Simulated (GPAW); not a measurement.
# A GW chain in GPAW: BN (R3m), part 2 of 2

Wanted: ground state, empty states, screening and self-energy for BN (R3m).

GPAW 26.7.0; LDA and many-body steps on it, plane waves. Known limits of the many-body steps: not at the basis limit.

So far. Step 3 (Bands along the symmetry lines): The gap is 4.040 eV, −0.018 eV from the run before at this level. Step 4 (Empty states on the mesh, 6×6×6 mesh, 51 bands): On this mesh the gap is 4.095 eV. The earlier step found 4.058 eV, so this mesh misses an edge.

## (5) Screening and self-energy, 6×6×6 mesh, 41 bands, screening to 100 eV

G0W0 replaces the xc potential by the self-energy, built once from these orbitals. Only a window of levels is corrected, while the sums run over the empty bands that the input names.

This step: G0W0 on LDA, plane waves, PAW.

File run.py:

```python
import json
import numpy as np
from gpaw.mpi import world
from gpaw.response.g0w0 import G0W0

gw = G0W0('full.gpw',
    filename='gw',
    kpts=[0, 7, 28],
    bands=(2, 6),
    ecut=100,
    nbands=41,
    integrate_gamma='WS',
    ppa=True)
gw.calculate()
res = {mode: {k: v for k, v in r.items() if k != 'sigma_eskwn'}
       for mode, r in gw.all_results.items()}

if world.rank == 0:
    with open('result.json', 'w') as f:
        json.dump(res, f, default=lambda x: x.tolist())
```

The run is started by

```bash
> mpirun -n 4 gpaw python run.py
```

Numbers of over 12 decimals in the logs are rounded to 6 here.

Output:

```text
Using integrator: PointIntegrator
FrequencyGridDescriptor(from 0.000+0.000j to 0.000+27.211j eV, 2 points)
Nonperiodic BCs:  [False False False]
Using integrator: PointIntegrator
FrequencyGridDescriptor(from 0.000+0.000j to 0.000+27.211j eV, 2 points)
Nonperiodic BCs:  [False False False]
  ___  _ _ _
 |   || | | |
 | | || | | |
 |__ ||_____|
 |___|

BZ k-points: Symmetries present (total): 6

  [... matrices ...]
216 k-points: 6 x 6 x 6 Monkhorst-Pack grid + [1/12,1/12,1/12]
32 k-points in the irreducible part of the Brillouin zone
       k-points in crystal coordinates                weights
   0:     0.00000000    0.00000000    0.00000000          1/216
   1:     0.16666667    0.00000000   -0.16666667          6/216
   2:     0.16666667    0.00000000    0.00000000          6/216
   3:     0.16666667    0.16666667   -0.16666667          6/216
   4:     0.16666667    0.16666667    0.00000000          6/216
   5:     0.16666667    0.16666667    0.16666667          2/216
   6:     0.33333333   -0.16666667   -0.16666667          6/216
   7:     0.33333333    0.00000000   -0.33333333          6/216
   8:     0.33333333    0.00000000   -0.16666667         12/216
   9:     0.33333333    0.00000000    0.00000000          6/216
          ...
  31:     0.50000000    0.50000000    0.50000000          1/216

Distributing spins, k-points and bands (1 x 3 x 4) over 4 processes
Number of blocks: 1

Quasi particle states:
k-points (IBZ indices): [0, 7, 28]
Band range: (2, 6)
  [... matrices ...]
Computational parameters:
Plane wave cut-off: 100 eV
Number of bands: 41
Coulomb cutoff: None
Broadening: 0.1 eV

fxc modes: GW
Kernel: RPA
Using Godby-Needs plasmon-pole approximation:
  Fitting energy: i*E0, E0 = 1.000 Hartree
Summing all q:

Calculating screened Coulomb potential
No Coulomb truncation
FrequencyGridDescriptor(from 0.000+0.000j to 0.000+27.211j eV, 2 points)
Removing empty qpoint cache files...

Calculating chi0 body with:
    Ground state adapter containing:
    Number of spins: 1
    Number of kpoints: 216
    Number of irreducible kpoints: 32
    Number of completely occupied states: 4
    Number of partially occupied states: 4
    Occupied states memory: 0.565247 M / cpu

    Linear response parametrization:
    q_c: [1.3877787807814457e-17, 1.3877787807814457e-17, 1.3877787807814457e-17]
    Number of frequency points: 2
    Planewave cutoff: 100.0
    Number of bands: 41
    Number of planewaves: 35
    Broadening (eta): 1e-06
    comm.size: 4
    kncomm.size: 4
    blockcomm.size: 1

    Memory estimate of potentially large arrays:
        chi0_wGG: 0.037384 M / cpu
Integrating chi0 body.

Symmetries of q_c:
    Direct symmetries (Uq -> q): 6
    Indirect symmetries (TUq -> q): 6
In total 12 allowed symmetries.

  [... matrices ...]
32 groups of equivalent kpoints. 85.185185% reduction.

Integral kind: response function
Integrating chi0 head and wings.

Symmetries of q_c:
    Direct symmetries (Uq -> q): 6
    Indirect symmetries (TUq -> q): 6
In total 12 allowed symmetries.

  [... matrices ...]
32 groups of equivalent kpoints. 85.185185% reduction.

Integral kind: response function wings

Calculating chi0 body with:
    Ground state adapter containing:
    Number of spins: 1
    Number of kpoints: 216
    Number of irreducible kpoints: 32
    Number of completely occupied states: 4
    Number of partially occupied states: 4
[... the further q-points ...]

Results:
f:      Occupation numbers
eps:     KS-eigenvalues [eV]
vxc:     KS vxc [eV]
exx:     Exact exchange [eV]
sigma:   Self-energies [eV]
dsigma:  Self-energy derivatives
Z:       Renormalization factors
qp:      QP-energies [eV]

k-point 0 (0): (0.000, 0.000, 0.000)                GW
band       f     eps     vxc     exx   sigma  dsigma       Z      qp
                                                                   GW
   2   1.000   2.299 -19.383 -23.609   3.510  -0.233   0.811   1.718
   3   1.000   2.299 -19.383 -23.609   3.510  -0.233   0.811   1.718
   4   0.000   8.429  -9.501  -4.831  -3.798  -0.172   0.853   9.173
   5   0.000  15.162 -15.520  -8.199  -4.665  -0.203   0.831  17.371

k-point 1 (7): (0.333, 0.000, -0.333)                GW
band       f     eps     vxc     exx   sigma  dsigma       Z      qp
                                                                   GW
   2   1.000  -3.452 -17.466 -23.965   4.717  -0.281   0.781  -4.843
   3   1.000   3.584 -17.244 -20.335   2.545  -0.240   0.806   3.144
   4   0.000   8.139 -12.004  -6.279  -4.197  -0.201   0.833   9.411
   5   0.000  15.604  -9.818  -3.917  -4.570  -0.193   0.838  16.720

k-point 2 (28): (0.500, 0.500, 0.000)                GW
band       f     eps     vxc     exx   sigma  dsigma       Z      qp
                                                                   GW
   2   1.000  -0.555 -18.281 -23.425   4.081  -0.252   0.799  -1.404
   3   1.000   2.383 -15.922 -19.434   2.709  -0.241   0.806   1.737
   4   0.000   7.679 -11.559  -6.363  -3.836  -0.192   0.839   8.820
   5   0.000  13.479 -14.609  -8.133  -4.659  -0.205   0.830  14.987
```

Run time: 62 s. Hardware: 4 MPI ranks of Arm Neoverse V1, shared host; peak memory 1.1 GiB; 4.1 min of CPU time.

This step gave:

| Property | Result |
| --- | --- |
| G0W0 gap on the points computed | 5.676 eV |
| least direct G0W0 gap on the computed points | 6.267 eV |
| Z at the valence top | 0.8063 |
| Z at the conduction bottom | 0.8388 |
| starting gap on the mesh | 4.095 eV |
| k of the valence top | 0.3333, 0, -0.3333 |
| k of the conduction bottom | 0.5, 0.5, 0 |

The gap on the mesh goes from 4.09 eV to 5.68 eV, a correction of +1.58 eV. The start differs from the 4.06 eV found before because the two sample other k points.

Limits: finite bands, cutoff and mesh. v1 is the top filled band, c1 the lowest empty one. Levels before and after the correction, in eV, zero at the valence-band top of each column:

```csv
,conduction bottom,valence top
Kohn-Sham,4.09,0.00
G0W0,5.68,0.00
```

|  | level | energy (eV) |
| --- | --- | --- |
| Kohn-Sham | (0.333 0 -0.333) v2 | -7.036 |
| Kohn-Sham | (0.333 0 -0.333) v1 | 0.000 |
| Kohn-Sham | (0.333 0 -0.333) c1 | 4.555 |
| Kohn-Sham | (0.333 0 -0.333) c2 | 12.020 |
| Kohn-Sham | (0.5 0.5 0) v2 | -4.139 |
| Kohn-Sham | (0.5 0.5 0) v1 | -1.201 |
| Kohn-Sham | (0.5 0.5 0) c1 | 4.095 |
| Kohn-Sham | (0.5 0.5 0) c2 | 9.894 |
| G0W0 | (0.333 0 -0.333) v2 | -7.986 |
| G0W0 | (0.333 0 -0.333) v1 | 0.000 |
| G0W0 | (0.333 0 -0.333) c1 | 6.267 |
| G0W0 | (0.333 0 -0.333) c2 | 13.576 |
| G0W0 | (0.5 0.5 0) v2 | -4.548 |
| G0W0 | (0.5 0.5 0) v1 | -1.407 |
| G0W0 | (0.5 0.5 0) c1 | 5.676 |
| G0W0 | (0.5 0.5 0) c2 | 11.843 |

## (6) Where the time went

Times are wall times on 4 MPI ranks of Arm Neoverse V1, shared host, good to a factor of about two.

```
                          step   time  share  memory (GiB)
                  ground state  9.4 s   11 %           0.7
bands along the symmetry lines  5.9 s    7 %          0.72
      empty states on the mesh  7.6 s    9 %          0.87
     screening and self-energy   62 s   73 %           1.1
```

## (7) What came out

```json
{"LDA gap": "4.04 eV, indirect", "G0W0 gap on the mesh": "5.68 eV", "G0W0 gap over the zone (rigid shift)": "5.62 eV", "GW settings": "6×6×6 mesh, 41 bands, screening to 100 eV, Godby-Needs plasmon pole", "known limits": "not at the basis limit"}
```

**Reading.** G0W0 moves the gap on the mesh from 4.09 eV to 5.68 eV (+1.58 eV), with Z of 0.81 and 0.84 at the edges. The mesh misses the band edges by 0.06 eV in all; a rigid shift gives 5.62 eV for the zone. Only 3 of the mesh's irreducible points were corrected, so a valley elsewhere could overtake. The dearest step here is «screening and self-energy». Bands and cutoff are finite, so the gap is not at the basis limit. The miss can reach some tenths of an eV and take either sign; the mesh is an error of its own. These stock PAW sets were not made for GW. In the G0W0 run levels were corrected at 3 k points alone, so a gap called «on the mesh» is the least over those, and an edge elsewhere would be missed. A denser mesh or path gives a starting gap of 4.04 eV: the GW mesh misses a band edge, so its gaps are not the fundamental one.

[Paths, hosts, dates, memory and timing lines, banners, echoed tables and standing remarks are left out of the program output.]

[Logs are printed without paths, hosts, clocks, repeated set-up lines and the standing remarks that a program may print on its own settings, such as how far it seeks lower states.]

[Runs of the session that timed out or met a known fault of the program may be left out.]

[Hosts, paths, dates, database ids (printed as entryN), source tags and the programs' standing remarks are cut or masked in the printed files.]
